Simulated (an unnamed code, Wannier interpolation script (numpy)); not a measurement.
# FeNi: cost and accuracy of the Hall conductivities

Cheaper and tighter settings are run for FeNi. Which results move, and what do they cost?

Calculated with the unnamed code; PBE, plane waves, spinors with spin–orbit coupling; Wannier interpolation.

## Step 1: The starting structure

It takes space group R-3m (No. 166, trigonal). Conventional cell: a = 2.516 Å, b = 2.516 Å, c = 12.395 Å, α = 90.00°, β = 90.00°, γ = 120.00°. Nearest to Fe lie 6 Fe at 2.52 Å and 6 Ni at 2.53 Å. Nearest to Ni lie 6 Ni at 2.52 Å and 6 Fe at 2.53 Å. Farther neighbours are not listed.

The cell is taken from the Materials Project. The cell comes from a database of computed structures and need not be a phase that has been made.

## Step 2: The state with spin–orbit coupling, the unnamed code

Without spin–orbit coupling the anomalous Hall conductivity of a collinear magnet vanishes, so the run uses two-component states. It also sets the energy scale for the windows of the Wannier step. With the coupling on, the direction of the moments lowers the symmetry and decides which components may be finite. A path through the zone is solved too, as a test for the model.

Starting order: parallel moments, majority spin along (0.00, 0.00, 1.00).

input.yaml

```yaml
crystal:
  lattice:
    - [1.2579322376, 0.726267516, 4.1316480627]
    - [-1.2579322376, 0.726267516, 4.1316480627]
    - [0.0, -1.452535032, 4.1316480627]
  atoms:
    - { symbol: Fe, position: [0.0, 0.0, 0.0], spin: 2.8, spin_axis: [0.0, 0.0, 1.0] }
    - { symbol: Ni, position: [0.5, 0.5, 0.5], spin: 1.0, spin_axis: [0.0, 0.0, 1.0] }
kpoints:
  mp_grid: { grid: [8, 8, 8] }
  band_path:
    path:
      - [0.0, 0.0, 0.0]
      - [0.5, 0.5, 0.5]
      - [0.8127338969, 0.1872661031, 0.5]
      - [0.5, -0.1872661031, 0.1872661031]
      - [0.5, 0.0, 0.0]
      - [0.0, 0.0, 0.0]
    npoints: 15
scf:
  occupations: { method: fermi_dirac, width: 0.05 }
  n_extra_bands: 20
  max_iter: 120
hamiltonian:
  xc: pbe
  pseudopotentials: { kind: nc_fr }
magnetization:
  noncollinear: true
  spin_orbit: true
basis:
  ecutwfc: 930.0
output:
  write_bands: true
  eigenvalues: true
checkpoint:
  write: ck
```

Command:

```console
$ dft run input.yaml --threads 2 --pin off --max-ram 5120MiB --backend cpu --events-out ev --progress --plain --runs-dir out
```

Numbers of over 12 decimals in the logs are rounded to 6 here.

What it wrote:

```text
Warning: basis.ecutwfc = 930 eV is below the records' recommended 1333.357926 eV, and the density's cutoff is lower with it unless basis.ecutrho_ratio is high enough to keep the records' density cutoff: compare with a run at a higher cutoff
[...]
k-point 0: bands = [... 30 lower, 17.3788, 17.4261, 17.5795, 17.6556, 17.9247, 17.9380, 18.8481, 18.9194, ... 16 higher]
  k-point 1: bands = [... 30 lower, 17.0198, 17.4428, 17.4935, 17.5466, 17.8732, 18.7794, 19.1021, 19.7467, ... 16 higher]
  k-point 2: bands = [... 30 lower, 17.1565, 17.3891, 17.4296, 17.6440, 17.9158, 18.6461, 19.7456, 19.9548, ... 16 higher]
  k-point 64: bands = [... 30 lower, 16.9722, 16.9935, 17.1072, 17.4288, 17.7449, 17.8428, 18.4694, 18.5784, ... 16 higher]
[key lines of the parts left out:]
SCF converged after 15 iterations
Magnetization: |M| = 3.3189 μB,  M = (-0.0000, -0.0000, +3.3189) μB
Free energy (F): -7973.848047 eV
Fermi energy:    18.358266 eV
```

The job ended after 53 s (2 threads of Arm Neoverse V2, shared host; peak memory 0.56 GiB; 1.8 min of CPU time).

Numbers from this step:

```
Fermi energy  : 18.36 eV
magnetization : 3.319 μB
```

The run ends ferromagnetic, in the typed pattern.

The cutoff lies under the one recommended for these potentials, to save time; total energies need not be converged at it.

## Step 3: The Wannier set

Hall sums need up to millions of k-points, far too many to solve directly. Wannier functions carry the Hamiltonian from a coarse mesh to any point. States in the frozen window are kept exactly on the mesh, and the wide outer window gives the s and p orbitals states to project on.

Trial orbitals: Fe 4s, Fe 4p, Fe 3d, Ni 4s, Ni 4p and Ni 3d (36 spinor functions). The windows are counted from the Fermi energy of the run before: outer to 48.0 eV above it, frozen to 2.0 eV.

input.yaml, the sections that differ from step 2:

```yaml
kpoints:
  mp_grid: { grid: [8, 8, 8] }
checkpoint:
  read: ck
  post_process_only: true
output:
  wannier:
    kmesh: [5, 5, 5]
    projections:
      - { species: Fe, l: s, shell: 4 }
      - { species: Fe, l: p, shell: 4 }
      - { species: Fe, l: d, shell: 3 }
      - { species: Ni, l: s, shell: 4 }
      - { species: Ni, l: p, shell: 4 }
      - { species: Ni, l: d, shell: 3 }
    seedname: w
    disentanglement:
      window: [9.33, 66.36]
      frozen_window: [9.33, 20.36]
      conv_tol: 1.0e-07
      mix: 1.0
    minimise: true
    conv_tol: 1.0e-05
    max_iter: 1500
    write_tb: true
    ahc: { kmesh: [25, 25, 25], sigma_tolerance_s_per_cm: 10.0 }
# crystal, scf, hamiltonian, magnetization, basis: as in step 2
```

What it wrote:

```text
[...]
Fe: the file doesn't list 4p, so it is added from the neutral free atom
Ni: the file doesn't list 4p, so it is added from the neutral free atom
[...]
Crystal: 2 atoms, lattice volume = 22.648 Å³
Basis set: ecut = 930 eV, 1455 PW (Γ), FFT grids on a1−a3, a2−a3, a3
Bands: 54, of which v1, the nominal top of the filled ones, is band 34 counted from 1 (33 counted from 0)
[...]
WARN: <dir> 1914 periodic images of 1914 elements of H(R) lie 4.88e-4 to 1.95e-3 Å beyond their element's nearest image, near the 9.77e-4 Å window within which an element is shared among its images; whether they share it moves the interpolated H(k) by 8.2e-2 eV (Frobenius norm, root mean square over the Brillouin zone); at the model's own mesh points H(k) does not change
[key lines of the parts left out:]
Magnetization: |M| = 3.3189 μB,  M = (-0.0000, -0.0000, +3.3189) μB
Free energy (F): -7973.848047 eV
Fermi energy:    18.358266 eV
```

Wall time 11 min (2 threads); peak memory 1.5 GiB.

Numbers from this step:

| Item | Value |
| --- | --- |
| gauge-invariant spread | 19.59 Å² |
| total spread | 24.99 Å² |
| line searches of the spread | 50 |
| subspace iterations | 62 |
| mean miss of frozen states between mesh points | 0.007775 eV |

## Step 4: Interpolation on dense meshes

The Berry curvature peaks sharply where spin–orbit coupling splits states near the Fermi energy, so the sum is repeated on finer meshes, and a temperature smooths the occupation step.

A script picks the subspace from the projections, lowers the spread by a short descent, and takes spin and orbital operators from the orthonormalised projections. Pairs of states closer than 0.02 eV are damped in the spin and orbital sums (the key broadening serves the optics alone). Meshes are rounded to multiples of the Wannier mesh, and the results are averaged over the point group, which imposes its zeros and equalities. The tops of the windows are set anew from the energies on the Wannier mesh. Vectors are given as (σ_yz, σ_zx, σ_xy). The axis is that of the majority spin, which the programs print as a positive magnetization (up less down electrons); the magnetic moment of electrons points against their spin, so papers that count along it give the other sign.

berry.in

```
seed = w
model = projections
fermi_energy = 18.35827
temperature = 300
threads = 2
electrons = 18
moments = -0.000 -0.000 2.581  -0.000 -0.000 0.721
meshes = 15 15 15  35 35 35  50 50 50
reduce_mesh = true
outer_window = 9.33 63.83
frozen_window = 9.33 20.36
subspace_iterations = 15
spread_steps = 150
start = atomic
broadening = 0.1
plane = -0.5 -0.5 -0.0  1 0 0  0 1 0
plane_points = 61
node_window = 0.2
node_mesh = 14
tight_binding_limit = true
bands_file = bands.tsv
path = 0 0 0  0.5 0.5 0.5  0.8127339 0.1872661 0.5  0.5 -0.1872661 0.1872661  0.5 -0 0  0 0 0
check_window = 1.5
```

Command:

```console
$ python berry.py berry.in
```

What it wrote:

```text
Wannier interpolation of Berry-phase quantities

 bands 86, functions 36, k-points 125 (5 5 5), neighbours 8
 states in the outer window: 58 to 69; frozen: 20 to 24
 subspace: Omega_I = 20.1252 A^2 after 15 iterations; least singular value of the projections 7.74e-02; spread descent 45 steps; share on the trial orbitals 0.9910
 total spread 32.8158 A^2
   n      centre (A)                     spread (A^2)
   1    0.0000    0.0000    0.0000     1.3392
   2    0.0000    0.0000    0.0000     1.3772
   3    0.0000    0.0000    0.0000     1.6074
   4    0.0000    0.0000    0.0000     1.6794
   5    0.0000    0.0000    0.0000     1.5348
   6    0.0000    0.0000    0.0000     1.6277
[...]
sums are averaged over 12 operations of the point group (6 with time reversal)
 Fermi level of the model for 18 electrons at 300 K: 18.3703 eV (+12 meV from the typed one)

 bands on the path within 1.5 eV of the Fermi level: miss against the run's own, r.m.s. 12.5 meV, largest 192 meV (1132 levels)
 model ready after 17 s

 anomalous Hall conductivity at the Fermi level (S/cm)
   mesh            T = 0: yz          zx          xy    |  T: yz          zx          xy       seconds   points summed
   15   15   15          0.0         0.0      -215.1  |         0.0         0.0      -289.7       4.3      3375
   35   35   35          0.0         0.0     -1422.6  |         0.0         0.0      -186.1       6.6      5500
   50   50   50          0.0         0.0      -200.0  |         0.0         0.0      -309.7      17.0     14500
 mesh 15 15 15: spin Hall z:xy x:yz y:zx     -32.8     933.0     414.4; orbital    2034.3    1634.6    1557.7; Nernst   0.000   0.000  -2.024
 mesh 35 35 35: spin Hall z:xy x:yz y:zx     -92.3    1444.1     259.3; orbital    2015.7    1679.8    1604.4; Nernst   0.000   0.000  -0.403
 mesh 50 50 50: spin Hall z:xy x:yz y:zx    -110.2    1090.5     243.9; orbital    2069.8    1676.1    1551.7; Nernst   0.000   0.000  -0.943
 without the off-diagonal position elements, mesh 35 35 35, at T:         0.0         0.0      -185.6
 largest part removed by the averaging on the shifted mesh 15 15 15 (noise of model and mesh): ahc 176, shc 345, ohc 121

 at the Fermi level, T = 300 K: states below 18.003, density of states 1.546 /eV a cell
 anomalous Nernst conductivity yz zx xy (A/(m K)):     0.000     0.000    -0.943
 plasma energies xx yy zz (eV):    6.543    6.543    5.207
 spin moment of the model (muB):    0.000    0.000    3.305
 orbital moment about the atoms (muB):   0.0000   0.0000   0.1218
 spin Hall conductivity ((hbar/e) S/cm); rows current, columns field
   x      -541.8        0.0        0.0
             0.0      541.8     1090.5
             0.0     -243.9        0.0
   y         0.0      541.8    -1090.5
           541.8        0.0        0.0
           243.9        0.0        0.0
   z         0.0     -110.2        0.0
           110.2        0.0        0.0
             0.0        0.0        0.0
 orbital (atom-centred) Hall conductivity ((hbar/e) S/cm); rows current, columns field
   x       -16.2        0.0        0.0
             0.0       16.2     1676.1
             0.0    -1551.7        0.0
   y         0.0       16.2    -1676.1
            16.2        0.0        0.0
          1551.7        0.0        0.0
   z         0.0     2069.8        0.0
         -2069.8        0.0        0.0
             0.0        0.0        0.0
[...]
curvature map on 61 x 61 points: largest |Omega| x y z (A^2)       12.0      147.8      289.7

 touching points of neighbouring bands within 0.2 eV: 27 found (22 s; the search isn't exhaustive)
    k (fractional)              lower band  E-EF (eV)  Chern number
  -0.0506   0.3887   0.1601       18       0.178 line or unresolved
   0.3887  -0.0506   0.1601       18       0.178 line or unresolved
   0.3893   0.1606  -0.0500       18       0.179 line or unresolved
   0.1606   0.3893  -0.0500       18       0.179 line or unresolved
   0.1608  -0.0501   0.3892       18       0.179 line or unresolved
  -0.0501   0.1608   0.3892       18       0.179 line or unresolved
   0.0506  -0.3887  -0.1601       18       0.178 line or unresolved
  -0.3887   0.0506  -0.1601       18       0.178 line or unresolved
  -0.3893  -0.1606   0.0500       18       0.179 line or unresolved
  -0.1606  -0.3893   0.0500       18       0.179 line or unresolved
  -0.1608   0.0501  -0.3892       18       0.179 line or unresolved
   0.0501  -0.1608  -0.3892       18       0.179 line or unresolved
   0.4468  -0.2012   0.4451       17      -0.187 line or unresolved
  -0.2012   0.4468   0.4451       17      -0.187 line or unresolved
   0.4460   0.4460  -0.2010       17      -0.186 line or unresolved
  -0.3912   0.4792  -0.3915       20      -0.033 line or unresolved
   0.4792  -0.3912  -0.3915       20      -0.033 line or unresolved
  -0.3925  -0.3925   0.4783       20      -0.033 line or unresolved
  -0.4792   0.3912   0.3915       20      -0.033 line or unresolved
   0.3912  -0.4792   0.3915       20      -0.033 line or unresolved
   0.3925   0.3925  -0.4783       20      -0.033 line or unresolved
  -0.2587  -0.2587  -0.4356       19      -0.051 line or unresolved
  -0.2591  -0.4359  -0.2591       19      -0.051       +1
  -0.4359  -0.2591  -0.2591       19      -0.051       +1
   0.2591   0.4359   0.2591       19      -0.051       -1
   0.4359   0.2591   0.2591       19      -0.051       -1
   0.2587   0.2587   0.4356       19      -0.051 line or unresolved

 done after 77 s
```

It took 77 s on 2 threads; peak memory 0.6 GiB.

The model follows the run's bands within 1.5 eV of the Fermi energy to 12 meV r.m.s. and 192 meV at worst, inside the 50 and 400 meV that were set as limits.

On the meshes from coarse to fine the Hall conductivity along the spin axis at 300 K reads -290, -186 and -310 S/cm. The last step changes it by about 40 %, so the sum is not converged.

On the meshes from coarse to fine the spin Hall component z:xy at 300 K reads -33, -92 and -110 (hbar/e) S/cm. The last step changes it by about 16 %, so the sum is not converged.

T = 300 K, mesh [50, 50, 50]. Table of anomalous Hall conductivity, xy by shift of the Fermi energy, zero at the neutral filling:

```
shift of the Fermi energy (eV)  anomalous Hall conductivity, xy (S/cm)
                         -1.50                                    -609
                         -1.40                                    -333
                         -1.30                                    84.1
                         -1.20                                    -640
                         -1.10                                   -1083
                         -1.00                                   -1668
                         -0.90                                   -2259
                         -0.80                                   -1826
                         -0.65                                    -613
                         -0.55                                   -1110
                         -0.45                                   -1155
                         -0.35                                    -413
                         -0.25                                    -148
                         -0.15                                   -42.9
                         -0.05                                    -301
                          0.00                                    -310
                          0.05                                    -192
                          0.15                                   -67.6
                          0.25                                    -798
                          0.35                                    -315
                          0.45                                   -87.7
                          0.55                                    -111
                          0.65                                     133
                          0.80                                    76.7
                          0.90                                   -43.2
                          1.00                                    -232
                          1.10                                    -382
                          1.20                                    -313
                          1.30                                    -253
                          1.40                                    -204
                          1.50                                    -181
```

T = 300 K, mesh [50, 50, 50]. Spin Hall conductivity, z:xy against shift of the Fermi energy, zero at the neutral filling:

```
shift of the Fermi energy (eV)  spin Hall conductivity, z:xy ((hbar/e) S/cm)
                         -1.50                                          -474
                         -1.35                                           130
                         -1.20                                           214
                         -1.05                                           743
                         -0.95                                          1196
                         -0.80                                          1153
                         -0.65                                           490
                         -0.50                                           190
                         -0.35                                          88.9
                         -0.20                                           196
                         -0.05                                          -7.9
                          0.00                                          -110
                          0.05                                         -54.8
                          0.20                                         -98.6
                          0.35                                         -65.2
                          0.50                                         -36.5
                          0.65                                           245
                          0.80                                          80.2
                          0.95                                          13.1
                          1.05                                         -33.6
                          1.20                                          12.7
                          1.35                                          28.2
                          1.50                                          36.8
```

## Step 5: SCF on spinors, the unnamed code

The chain is run anew with the cutoff, the self-consistent mesh, the Wannier mesh and the top of the frozen window raised together, so their effects aren't told apart.

Starting order: parallel moments, majority spin along (0.00, 0.00, 1.00).

input.yaml, the sections that differ from step 3:

```yaml
kpoints:
  mp_grid: { grid: [10, 10, 10] }
  band_path:
    path:
      - [0.0, 0.0, 0.0]
      - [0.5, 0.5, 0.5]
      - [0.8127338969, 0.1872661031, 0.5]
      - [0.5, -0.1872661031, 0.1872661031]
      - [0.5, 0.0, 0.0]
      - [0.0, 0.0, 0.0]
    npoints: 15
basis:
  ecutwfc: 1070.0
output:
  write_bands: true
  eigenvalues: true
checkpoint:
  write: ck
# crystal, scf, hamiltonian, magnetization: as in step 3
```

Command:

```console
$ dft run input.yaml --threads 2 --pin off --max-ram 5120MiB --backend cpu --events-out ev --progress --plain --runs-dir out
```

What it wrote:

```text
[...]
Crystal: 2 atoms, lattice volume = 22.648 Å³
Basis set: ecut = 1070 eV, 1787 PW (Γ), FFT grids on a1−a3, a2−a3, a3
Bands: 54, of which v1, the nominal top of the filled ones, is band 34 counted from 1 (33 counted from 0)
Symmetry: 6 space group operations + 6 with time reversal
[...]
k-points: 116 of 1000 (time reversal used)
[...]
k-point 0: bands = [... 30 lower, 17.3910, 17.4355, 17.5808, 17.6573, 17.9276, 17.9325, 18.8623, 18.9353, ... 16 higher]
  k-point 1: bands = [... 30 lower, 16.9444, 17.4352, 17.4763, 17.5704, 17.9232, 18.8349, 19.0437, 19.3342, ... 16 higher]
  k-point 2: bands = [... 30 lower, 17.2783, 17.3879, 17.4348, 17.5051, 17.8964, 18.6324, 19.4656, 20.0785, ... 16 higher]
  k-point 115: bands = [... 30 lower, 16.9593, 16.9605, 17.0745, 17.4442, 17.7318, 17.8296, 18.4965, 18.6057, ... 16 higher]
[key lines of the parts left out:]
SCF converged after 15 iterations
Magnetization: |M| = 3.3483 μB,  M = (+0.0000, -0.0000, +3.3483) μB
Free energy (F): -7975.298063 eV
Fermi energy:    18.368326 eV
```

Elapsed: 81 s, on 2 threads; peak memory 0.83 GiB.

Read from the output:

* Fermi energy: 18.37 eV
* magnetization: 3.348 μB

The run ends ferromagnetic, in the typed pattern.

Against the run before, the free energy moves by -725 meV an atom.

[end of part 1 of 2]

[Logs and program files are shortened in this print: banners, set-up blocks, solver, clock and traceback lines can be left out without a mark of their own.]

[Logs are printed without paths, hosts, clocks, repeated set-up lines and the standing remarks that a program may print on its own settings, such as how far it seeks lower states.]

[Hosts, paths, dates, database ids (printed as entryN), source tags and the programs' standing remarks are cut or masked in the printed files.]

[Where a cell is said to come from a database of computed structures, the database is the Materials Project.]

[Lattice constants of own cells that a recipe calls measured were typed without a cited source.]
